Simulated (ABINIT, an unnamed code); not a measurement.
# Quasiparticle gap of B2O3 (Cmc2_1) in ABINIT, part 2 of 3

Aim: the G0W0 gap of B2O3 (Cmc2_1) on LDA, step by step.

ABINIT 10.8.3; LDA and many-body steps on it, plane waves. Known limits of the many-body steps: not at the basis limit; coarse k mesh.

So far. Step 2 (Ground state): The gap is indirect, with the least direct gap 0.29 eV higher.

## 3. Bands along the symmetry lines

Level of this step: DFT, LDA, plane waves, norm-conserving pseudopotentials (ABINIT).

Levels along a band path, at the cheap level, show where the edges lie and whether the meshes to come will hold them.

File run.abi:

```
acell 3*1.0 Angstrom
rprim 
  3.908652957500 -2.309224812200 0.000000000000
  3.908652957500 2.309224812200 0.000000000000
  0.000000000000 0.000000000000 4.133428500000
ntypat 2
znucl 5 8
natom 10
typat 1 1 1 1 2 2 2 2 2 2
xred 
  0.324448730000 0.005559930000 0.432205470000
  0.675551270000 0.994440070000 0.932205470000
  0.005559930000 0.324448730000 0.932205470000
  0.994440070000 0.675551270000 0.432205470000
  0.245118930000 0.754881070000 0.499814370000
  0.754881070000 0.245118930000 0.999814370000
  0.660523020000 0.921122190000 0.581586350000
  0.339476980000 0.078877810000 0.081586350000
  0.921122190000 0.660523020000 0.081586350000
  0.078877810000 0.339476980000 0.581586350000
pp_dirpath "pseudos"
pseudos "B.upf, O.upf"
ecut 36
iscf -2
irdden 1
kptopt 0
nkpt 48
kpt 
  0.00000000 0.00000000 0.00000000
  0.12500000 0.12500000 0.00000000
  0.25000000 0.25000000 0.00000000
  0.37500000 0.37500000 0.00000000
  0.50000000 0.50000000 0.00000000
  0.54068485 0.45931515 0.00000000
  0.58136970 0.41863030 0.00000000
  0.62205455 0.37794545 0.00000000
  0.66273940 0.33726060 0.00000000
  0.33726060 -0.33726060 0.00000000
  0.25294545 -0.25294545 0.00000000
  0.16863030 -0.16863030 0.00000000
  0.08431515 -0.08431515 0.00000000
  0.00000000 0.00000000 0.00000000
  0.00000000 0.00000000 -0.12500000
  0.00000000 0.00000000 -0.25000000
  0.00000000 0.00000000 -0.37500000
  0.00000000 0.00000000 -0.50000000
  0.08431515 -0.08431515 -0.50000000
  0.16863030 -0.16863030 -0.50000000
  0.25294545 -0.25294545 -0.50000000
  0.33726060 -0.33726060 -0.50000000
  0.66273940 0.33726060 -0.50000000
  0.62205455 0.37794545 -0.50000000
  0.58136970 0.41863030 -0.50000000
  0.54068485 0.45931515 -0.50000000
  0.50000000 0.50000000 -0.50000000
  0.50000000 0.50000000 -0.37500000
  0.50000000 0.50000000 -0.25000000
  0.50000000 0.50000000 -0.12500000
  0.50000000 0.50000000 0.00000000
  0.00000000 0.00000000 0.00000000
  0.12500000 0.00000000 0.00000000
  0.25000000 0.00000000 0.00000000
  0.37500000 0.00000000 0.00000000
  0.50000000 0.00000000 0.00000000
  0.50000000 0.00000000 -0.12500000
  0.50000000 0.00000000 -0.25000000
  0.50000000 0.00000000 -0.37500000
  0.50000000 0.00000000 -0.50000000
  0.37500000 0.00000000 -0.50000000
  0.25000000 0.00000000 -0.50000000
  0.12500000 0.00000000 -0.50000000
  0.00000000 0.00000000 -0.50000000
  0.12500000 0.12500000 -0.50000000
  0.25000000 0.25000000 -0.50000000
  0.37500000 0.37500000 -0.50000000
  0.50000000 0.50000000 -0.50000000
istwfk *1
nband 31
nbdbuf 2
tolwfr 1e-08
nstep 40
prtwf 0
prtvol 0
indata_prefix "in"
outdata_prefix "out"
tmpdata_prefix "tmp"
```

Launch:

```
$ OMP_NUM_THREADS=1 mpirun -n 4 abinit run.abi > log
```

Numbers of over 12 decimals in the logs are rounded to 6 here.

Output:

```text
.Version 10.8.3 of ABINIT. v10.8.2 released Aug 2026.

 Symmetries : space group Cm c 2_1 (# 36); Bravais oC (1-face-center ortho.)
[... echo of the input left out ...]
== DATASET  1 ==================================================================
-   mpi_nproc: 4, omp_nthreads: 1 (-1 if OMP is not activated)

--- !DatasetInfo
iteration_state: {dtset: 1, }
dimensions: {natom: 10, nkpt: 48, mband: 31, nsppol: 1, nspinor: 1, nspden: 1, mpw: 5222, }
cutoff_energies: {ecut:  36.0, pawecutdg:  -1.0, }
electrons: {nelect:   4.80000000E+01, charge:   0.00000000E+00, occopt:   1.00000000E+00, tsmear:   1.00000000E-02, }

 Real(R)+Recip(G) space primitive vectors, cartesian coordinates (Bohr,Bohr^-1):
 R(1)=  7.3862836 -4.3638025  0.0000000  G(1)=  0.0676930 -0.1145790  0.0000000
 R(2)=  7.3862836  4.3638025  0.0000000  G(2)=  0.0676930  0.1145790  0.0000000
 R(3)=  0.0000000  0.0000000  7.8110478  G(3)=  0.0000000  0.0000000  0.1280238
 Unit cell volume ucvol=  5.0353580E+02 bohr^3
 Angles (23,13,12)=  9.00000000E+01  9.00000000E+01  6.11490279E+01 degrees

 getcut: wavevector=  0.0000  0.0000  0.0000  ngfft=  48  48  45
         ecut(hartree)=     36.000   => boxcut(ratio)=   2.07192

--- Pseudopotential description ------------------------------------------------
- B Generated using ONCVPSP code by D. R. Hamann
-  5.00000   3.00000  180309                  znucl, zion, pspdat
12 -1012 1 -1 1498                            pspcod,pspxc,lmax,lloc,mmax
     nproj     2     2     0
  pspatm : epsatm=    3.19369156
         --- l  ekb(1:nproj) -->
             0    8.437831    1.245441
             1   -3.670611   -0.766497
 pspatm: atomic psp has been read  and splines computed

- O Generated using ONCVPSP code by D. R. Hamann
-  8.00000   6.00000  201201                  znucl, zion, pspdat
12 -1012 2 -1 926                             pspcod,pspxc,lmax,lloc,mmax
     nproj     2     2     1
  pspatm : epsatm=    6.27558587
         --- l  ekb(1:nproj) -->
             0    6.026028    0.816167
[...]
2   -1.033686
 pspatm: atomic psp has been read  and splines computed

--------------------------------------------------------------------------------

================================================================================
 prteigrs : about to open file out_EIG
 Non-SCF case, kpt    1 (  0.00000  0.00000  0.00000), residuals and eigenvalues=
  4.49E-09  2.21E-09  2.34E-09  2.24E-09  2.47E-09  2.32E-09  7.20E-09  3.69E-09
  3.01E-09  4.55E-09  6.29E-09  6.76E-09  4.50E-09  8.52E-09  3.49E-09  4.27E-09
  4.28E-09  9.91E-09  9.55E-09  4.26E-09  4.25E-09  9.41E-09  8.42E-09  6.94E-09
  8.91E-09  9.15E-09  7.73E-09  9.23E-09  6.64E-09  6.01E-05  2.27E-04
 -6.9597E-01 -5.8491E-01 -5.8039E-01 -5.7191E-01 -5.3952E-01 -5.3546E-01
 -2.6114E-01 -2.4631E-01 -2.3927E-01 -1.8659E-01 -1.6681E-01 -1.4537E-01
[...]
iteration_state: {dtset: 1, }
comment   : Summary of ground state results
lattice_vectors:
- [  7.3862836,  -4.3638025,   0.0000000, ]
- [  7.3862836,   4.3638025,   0.0000000, ]
- [  0.0000000,   0.0000000,   7.8110478, ]
lattice_lengths: [   8.57904,    8.57904,    7.81105, ]
lattice_angles: [ 90.000,  90.000,  61.149, ] # degrees, (23, 13, 12)
lattice_volume:   5.0353580E+02
convergence: {deltae:  0.000E+00, res2:  0.000E+00, residm:  9.983E-09, diffor:  0.000E+00, }
etotal    :  -1.11314792E+02
entropy   :   0.00000000E+00
fermie    :   1.05660548E-01
cartesian_stress_tensor: null
pressure_GPa: null
xred      :
- [  3.2445E-01,   5.5599E-03,   4.3221E-01,  B]
- [  6.7555E-01,   9.9444E-01,   9.3221E-01,  B]
- [  5.5599E-03,   3.2445E-01,   9.3221E-01,  B]
- [  9.9444E-01,   6.7555E-01,   4.3221E-01,  B]
- [  2.4512E-01,   7.5488E-01,   4.9981E-01,  O]
- [  7.5488E-01,   2.4512E-01,   9.9981E-01,  O]
- [  6.6052E-01,   9.2112E-01,   5.8159E-01,  O]
- [  3.3948E-01,   7.8878E-02,   8.1586E-02,  O]
- [  9.2112E-01,   6.6052E-01,   8.1586E-02,  O]
- [  7.8878E-02,   3.3948E-01,   5.8159E-01,  O]
cartesian_forces: null
force_length_stats: {min: null, max: null, mean: null, }

 Integrated electronic density in atomic spheres:
 ------------------------------------------------
 Atom  Sphere_radius  Integrated_density
[...]
================================================================================

 ----iterations are completed or convergence reached----

 Mean square residual over all n,k,spin=   56.718E-10; max=  99.835E-10
 reduced coordinates (array xred) for   10 atoms
[...]
0.921122190000      0.660523020000      0.081586350000
       0.078877810000      0.339476980000      0.581586350000

 cartesian coordinates (angstrom) at end:
    1      1.289889    -0.736386     1.786490
    2      6.527417     0.736386     3.853205
    3      1.289889     0.736386     3.853205
[...]
9      6.182102    -0.601782     0.337231
   10      1.635204     0.601782     2.403946
 length scales=  1.889726125908  1.889726125908  1.889726125908 bohr
              =  1.000000000000  1.000000000000  1.000000000000 angstroms
 prteigrs : about to open file out_EIG
 Eigenvalues (hartree) for nkpt=  48  k points:
 kpt#   1, nband= 31, wtk=  1.00000, kpt=  0.0000  0.0000  0.0000 (reduced coord)
[...]
kpt#   2, nband= 31, wtk=  1.00000, kpt=  0.1250  0.1250  0.0000 (reduced coord)
[...]
kpt#   3, nband= 31, wtk=  1.00000, kpt=  0.2500  0.2500  0.0000 (reduced coord)
[...]
kpt#  47, nband= 31, wtk=  1.00000, kpt=  0.3750  0.3750 -0.5000 (reduced coord)
[...]
0.44085    0.44085    0.46117    0.46117    0.53076    0.53088    0.54311
 kpt#  48, nband= 31, wtk=  1.00000, kpt=  0.5000  0.5000 -0.5000 (reduced coord)
[...]
-0.16895   -0.16895   -0.11214   -0.11214   -0.10989   -0.10989   -0.08195   -0.08195
  -0.00849   -0.00849    0.04688    0.04688    0.05782    0.05782    0.08579    0.08579
   0.44511    0.44511    0.45313    0.45313    0.53898    0.53964    0.54103

== END DATASET(S) ==============================================================
================================================================================

 -outvars: echo values of variables after computation  --------
            nband          31
             nkpt          48
          spgroup          36
 [... the other variables as echoed above ...]

 Calculation completed.
```

Numbers from this step:

| Property | Result |
| --- | --- |
| gap | 8.453 eV |
| k of the valence top | 0, 0, -0.375 |
| k of the conduction bottom | 0, 0, 0 |
| least direct gap | 8.726 eV |

The gap is 8.453 eV, +0.019 eV from the run before at this level.

Electronic bands along the path, in eV, zero at the top of the highest filled band:

```csv
point,band 21,band 22,band 23,band 24,band 25,band 26,band 27,band 28
Γ,-1.43,-0.64,-0.30,-0.27,8.45,8.98,9.51,10.34
halfway,-1.07,-0.70,-0.51,-0.47,8.92,8.94,9.20,10.50
Y,-0.89,-0.79,-0.77,-0.43,9.03,9.40,9.56,10.12
halfway,-0.96,-0.88,-0.84,-0.45,8.79,9.23,10.20,10.29
F0,-1.15,-0.84,-0.80,-0.39,8.68,9.42,10.20,11.11
jump to Δ0,-1.15,-0.84,-0.80,-0.39,8.68,9.42,10.20,11.11
halfway,-1.54,-0.74,-0.70,-0.08,9.17,9.28,9.72,10.31
Γ,-1.43,-0.64,-0.30,-0.27,8.45,8.98,9.51,10.34
halfway,-1.04,-0.85,-0.28,-0.09,9.38,9.49,9.66,9.77
Z,-0.82,-0.82,-0.03,-0.03,8.88,8.88,10.50,10.50
halfway,-1.03,-1.03,-0.09,-0.09,9.16,9.16,10.13,10.13
B0,-1.13,-1.13,-0.41,-0.41,9.26,9.26,9.85,9.85
jump to G0,-1.13,-1.13,-0.41,-0.41,9.26,9.26,9.85,9.85
halfway,-1.41,-1.41,-0.49,-0.49,9.24,9.24,9.59,9.59
T,-1.28,-1.28,-0.52,-0.52,9.26,9.26,9.47,9.47
halfway,-1.13,-0.99,-0.70,-0.45,9.12,9.16,10.10,10.11
Y,-0.89,-0.79,-0.77,-0.43,9.03,9.40,9.56,10.12
jump to Γ,-1.43,-0.64,-0.30,-0.27,8.45,8.98,9.51,10.34
halfway,-1.46,-0.64,-0.58,-0.21,9.02,9.28,9.47,10.44
S,-1.41,-0.79,-0.45,-0.22,9.47,9.57,9.62,10.36
halfway,-0.82,-0.73,-0.41,-0.26,8.97,9.24,10.00,10.32
R,-0.55,-0.55,-0.34,-0.34,9.36,9.36,10.20,10.20
halfway,-0.90,-0.90,-0.08,-0.08,9.09,9.09,10.35,10.35
Z,-0.82,-0.82,-0.03,-0.03,8.88,8.88,10.50,10.50
halfway,-1.04,-1.04,-0.16,-0.16,9.00,9.00,10.10,10.10
T,-1.28,-1.28,-0.52,-0.52,9.26,9.26,9.47,9.47
```

## 4. Empty states on the mesh, 3×3×2 mesh, 66 bands

The sums over transitions need many empty states on a uniform mesh; this step solves for them.

File run.abi:

```
acell 3*1.0 Angstrom
rprim 
  3.908652957500 -2.309224812200 0.000000000000
  3.908652957500 2.309224812200 0.000000000000
  0.000000000000 0.000000000000 4.133428500000
ntypat 2
znucl 5 8
natom 10
typat 1 1 1 1 2 2 2 2 2 2
xred 
  0.324448730000 0.005559930000 0.432205470000
  0.675551270000 0.994440070000 0.932205470000
  0.005559930000 0.324448730000 0.932205470000
  0.994440070000 0.675551270000 0.432205470000
  0.245118930000 0.754881070000 0.499814370000
  0.754881070000 0.245118930000 0.999814370000
  0.660523020000 0.921122190000 0.581586350000
  0.339476980000 0.078877810000 0.081586350000
  0.921122190000 0.660523020000 0.081586350000
  0.078877810000 0.339476980000 0.581586350000
pp_dirpath "pseudos"
pseudos "B.upf, O.upf"
ecut 36
ngkpt 3 3 2
nshiftk 1
shiftk 0 0 0
kptopt 1
chksymbreak 0
iscf -2
irdden 1
istwfk *1
nband 66
nbdbuf 6
tolwfr 1e-09
nstep 60
prtvol 0
indata_prefix "in"
outdata_prefix "out"
tmpdata_prefix "tmp"
```

Output:

```text
.Version 10.8.3 of ABINIT. v10.8.2 released Aug 2026.

 Symmetries : space group Cm c 2_1 (# 36); Bravais oC (1-face-center ortho.)
[... echo of the input left out ...]
== DATASET  1 ==================================================================
-   mpi_nproc: 4, omp_nthreads: 1 (-1 if OMP is not activated)

--- !DatasetInfo
iteration_state: {dtset: 1, }
dimensions: {natom: 10, nkpt: 8, mband: 66, nsppol: 1, nspinor: 1, nspden: 1, mpw: 5220, }
cutoff_energies: {ecut:  36.0, pawecutdg:  -1.0, }
electrons: {nelect:   4.80000000E+01, charge:   0.00000000E+00, occopt:   1.00000000E+00, tsmear:   1.00000000E-02, }

 Real(R)+Recip(G) space primitive vectors, cartesian coordinates (Bohr,Bohr^-1):
 R(1)=  7.3862836 -4.3638025  0.0000000  G(1)=  0.0676930 -0.1145790  0.0000000
 R(2)=  7.3862836  4.3638025  0.0000000  G(2)=  0.0676930  0.1145790  0.0000000
 R(3)=  0.0000000  0.0000000  7.8110478  G(3)=  0.0000000  0.0000000  0.1280238
 Unit cell volume ucvol=  5.0353580E+02 bohr^3
 Angles (23,13,12)=  9.00000000E+01  9.00000000E+01  6.11490279E+01 degrees

 getcut: wavevector=  0.0000  0.0000  0.0000  ngfft=  48  48  45
         ecut(hartree)=     36.000   => boxcut(ratio)=   2.07192

--- Pseudopotential description ------------------------------------------------
- B Generated using ONCVPSP code by D. R. Hamann
-  5.00000   3.00000  180309                  znucl, zion, pspdat
12 -1012 1 -1 1498                            pspcod,pspxc,lmax,lloc,mmax
     nproj     2     2     0
  pspatm : epsatm=    3.19369156
         --- l  ekb(1:nproj) -->
             0    8.437831    1.245441
             1   -3.670611   -0.766497
 pspatm: atomic psp has been read  and splines computed

- O Generated using ONCVPSP code by D. R. Hamann
-  8.00000   6.00000  201201                  znucl, zion, pspdat
12 -1012 2 -1 926                             pspcod,pspxc,lmax,lloc,mmax
     nproj     2     2     1
  pspatm : epsatm=    6.27558587
         --- l  ekb(1:nproj) -->
             0    6.026028    0.816167
[...]
2   -1.033686
 pspatm: atomic psp has been read  and splines computed

--------------------------------------------------------------------------------

================================================================================
 prteigrs : about to open file out_EIG
 Non-SCF case, kpt    1 (  0.00000  0.00000  0.00000), residuals and eigenvalues=
  6.97E-10  7.10E-10  3.86E-10  3.83E-10  3.95E-10  4.93E-10  7.87E-10  5.83E-10
  6.07E-10  6.57E-10  4.47E-10  8.08E-10  3.89E-10  2.23E-10  6.29E-10  4.23E-10
  4.05E-10  1.60E-10  3.04E-10  4.10E-10  2.66E-10  9.36E-11  2.37E-10  2.36E-10
[...]
3.06E-05  4.59E-04
 -6.9597E-01 -5.8491E-01 -5.8039E-01 -5.7191E-01 -5.3952E-01 -5.3546E-01
 -2.6114E-01 -2.4631E-01 -2.3927E-01 -1.8659E-01 -1.6681E-01 -1.4537E-01
 -1.0812E-01 -1.0397E-01 -7.2910E-02 -4.5462E-02  3.7499E-02  3.8366E-02
[...]
1.0969E+00  1.1576E+00  1.1642E+00  1.1718E+00  1.1776E+00  1.1786E+00
  1.2191E+00  1.2405E+00  1.2721E+00  1.2871E+00  1.3377E+00  1.3602E+00
 prteigrs : prtvol=0 or 1, do not print more k-points.

--- !ResultsGS
iteration_state: {dtset: 1, }
comment   : Summary of ground state results
lattice_vectors:
- [  7.3862836,  -4.3638025,   0.0000000, ]
- [  7.3862836,   4.3638025,   0.0000000, ]
- [  0.0000000,   0.0000000,   7.8110478, ]
lattice_lengths: [   8.57904,    8.57904,    7.81105, ]
lattice_angles: [ 90.000,  90.000,  61.149, ] # degrees, (23, 13, 12)
lattice_volume:   5.0353580E+02
convergence: {deltae:  0.000E+00, res2:  0.000E+00, residm:  9.990E-10, diffor:  0.000E+00, }
etotal    :  -1.11314792E+02
entropy   :   0.00000000E+00
fermie    :   1.05660548E-01
cartesian_stress_tensor: null
pressure_GPa: null
xred      :
- [  3.2445E-01,   5.5599E-03,   4.3221E-01,  B]
- [  6.7555E-01,   9.9444E-01,   9.3221E-01,  B]
- [  5.5599E-03,   3.2445E-01,   9.3221E-01,  B]
- [  9.9444E-01,   6.7555E-01,   4.3221E-01,  B]
- [  2.4512E-01,   7.5488E-01,   4.9981E-01,  O]
- [  7.5488E-01,   2.4512E-01,   9.9981E-01,  O]
- [  6.6052E-01,   9.2112E-01,   5.8159E-01,  O]
- [  3.3948E-01,   7.8878E-02,   8.1586E-02,  O]
- [  9.2112E-01,   6.6052E-01,   8.1586E-02,  O]
- [  7.8878E-02,   3.3948E-01,   5.8159E-01,  O]
cartesian_forces: null
force_length_stats: {min: null, max: null, mean: null, }

 Integrated electronic density in atomic spheres:
 ------------------------------------------------
 Atom  Sphere_radius  Integrated_density
[...]
================================================================================

 ----iterations are completed or convergence reached----

 Mean square residual over all n,k,spin=   45.622E-11; max=  99.899E-11
 reduced coordinates (array xred) for   10 atoms
[...]
0.921122190000      0.660523020000      0.081586350000
       0.078877810000      0.339476980000      0.581586350000

 cartesian coordinates (angstrom) at end:
    1      1.289889    -0.736386     1.786490
    2      6.527417     0.736386     3.853205
    3      1.289889     0.736386     3.853205
[...]
9      6.182102    -0.601782     0.337231
   10      1.635204     0.601782     2.403946
 length scales=  1.889726125908  1.889726125908  1.889726125908 bohr
              =  1.000000000000  1.000000000000  1.000000000000 angstroms
 prteigrs : about to open file out_EIG
 Eigenvalues (hartree) for nkpt=   8  k points:
 kpt#   1, nband= 66, wtk=  0.05556, kpt=  0.0000  0.0000  0.0000 (reduced coord)
[...]
0.91259    0.92901    0.94617    0.98311    1.02779    1.06827    1.09690    1.15762
   1.16423    1.17184    1.17757    1.17861    1.21907    1.24049    1.27205    1.28708
   1.33773    1.36023
 prteigrs : prtvol=0 or 1, do not print more k-points.

== END DATASET(S) ==============================================================
================================================================================

 -outvars: echo values of variables after computation  --------
            nband          66
             nkpt           8
          spgroup          36
 [... the other variables as echoed above ...]

 Calculation completed.
```

This step gave:

```yaml
gap: 8.480 eV
k_of_the_valence_top: 0, 0, 0.5
k_of_the_conduction_bottom: 0, 0, 0
least_direct_gap: 8.726 eV
k_points_computed: 8
lowest_point_of_the_top_converged_band_above_the_valence_top: 29.24 eV
```

On this mesh the gap is 8.480 eV. The earlier step found 8.434 eV, so this mesh misses an edge.

(Part 2 of 3 ends here.)

[Paths, hosts, dates, memory and timing lines, banners, echoed tables and standing remarks are left out of the program output.]

[Logs are printed without paths, hosts, clocks, repeated set-up lines and the standing remarks that a program may print on its own settings, such as how far it seeks lower states.]

[Runs of the session that timed out or met a known fault of the program may be left out.]

[Hosts, paths, dates, database ids (printed as entryN), source tags and the programs' standing remarks are cut or masked in the printed files.]

[G0W0 gaps are taken among the corrected bands and points alone; a level outside them can change the order at an edge.]

[Where the unnamed code stands beside ABINIT at settings called matched, ABINIT's density can come from a denser mesh and the files from another edition; pairs whose starting gaps differed by over 0.03 eV were left out, so agreement reads better than it is.]
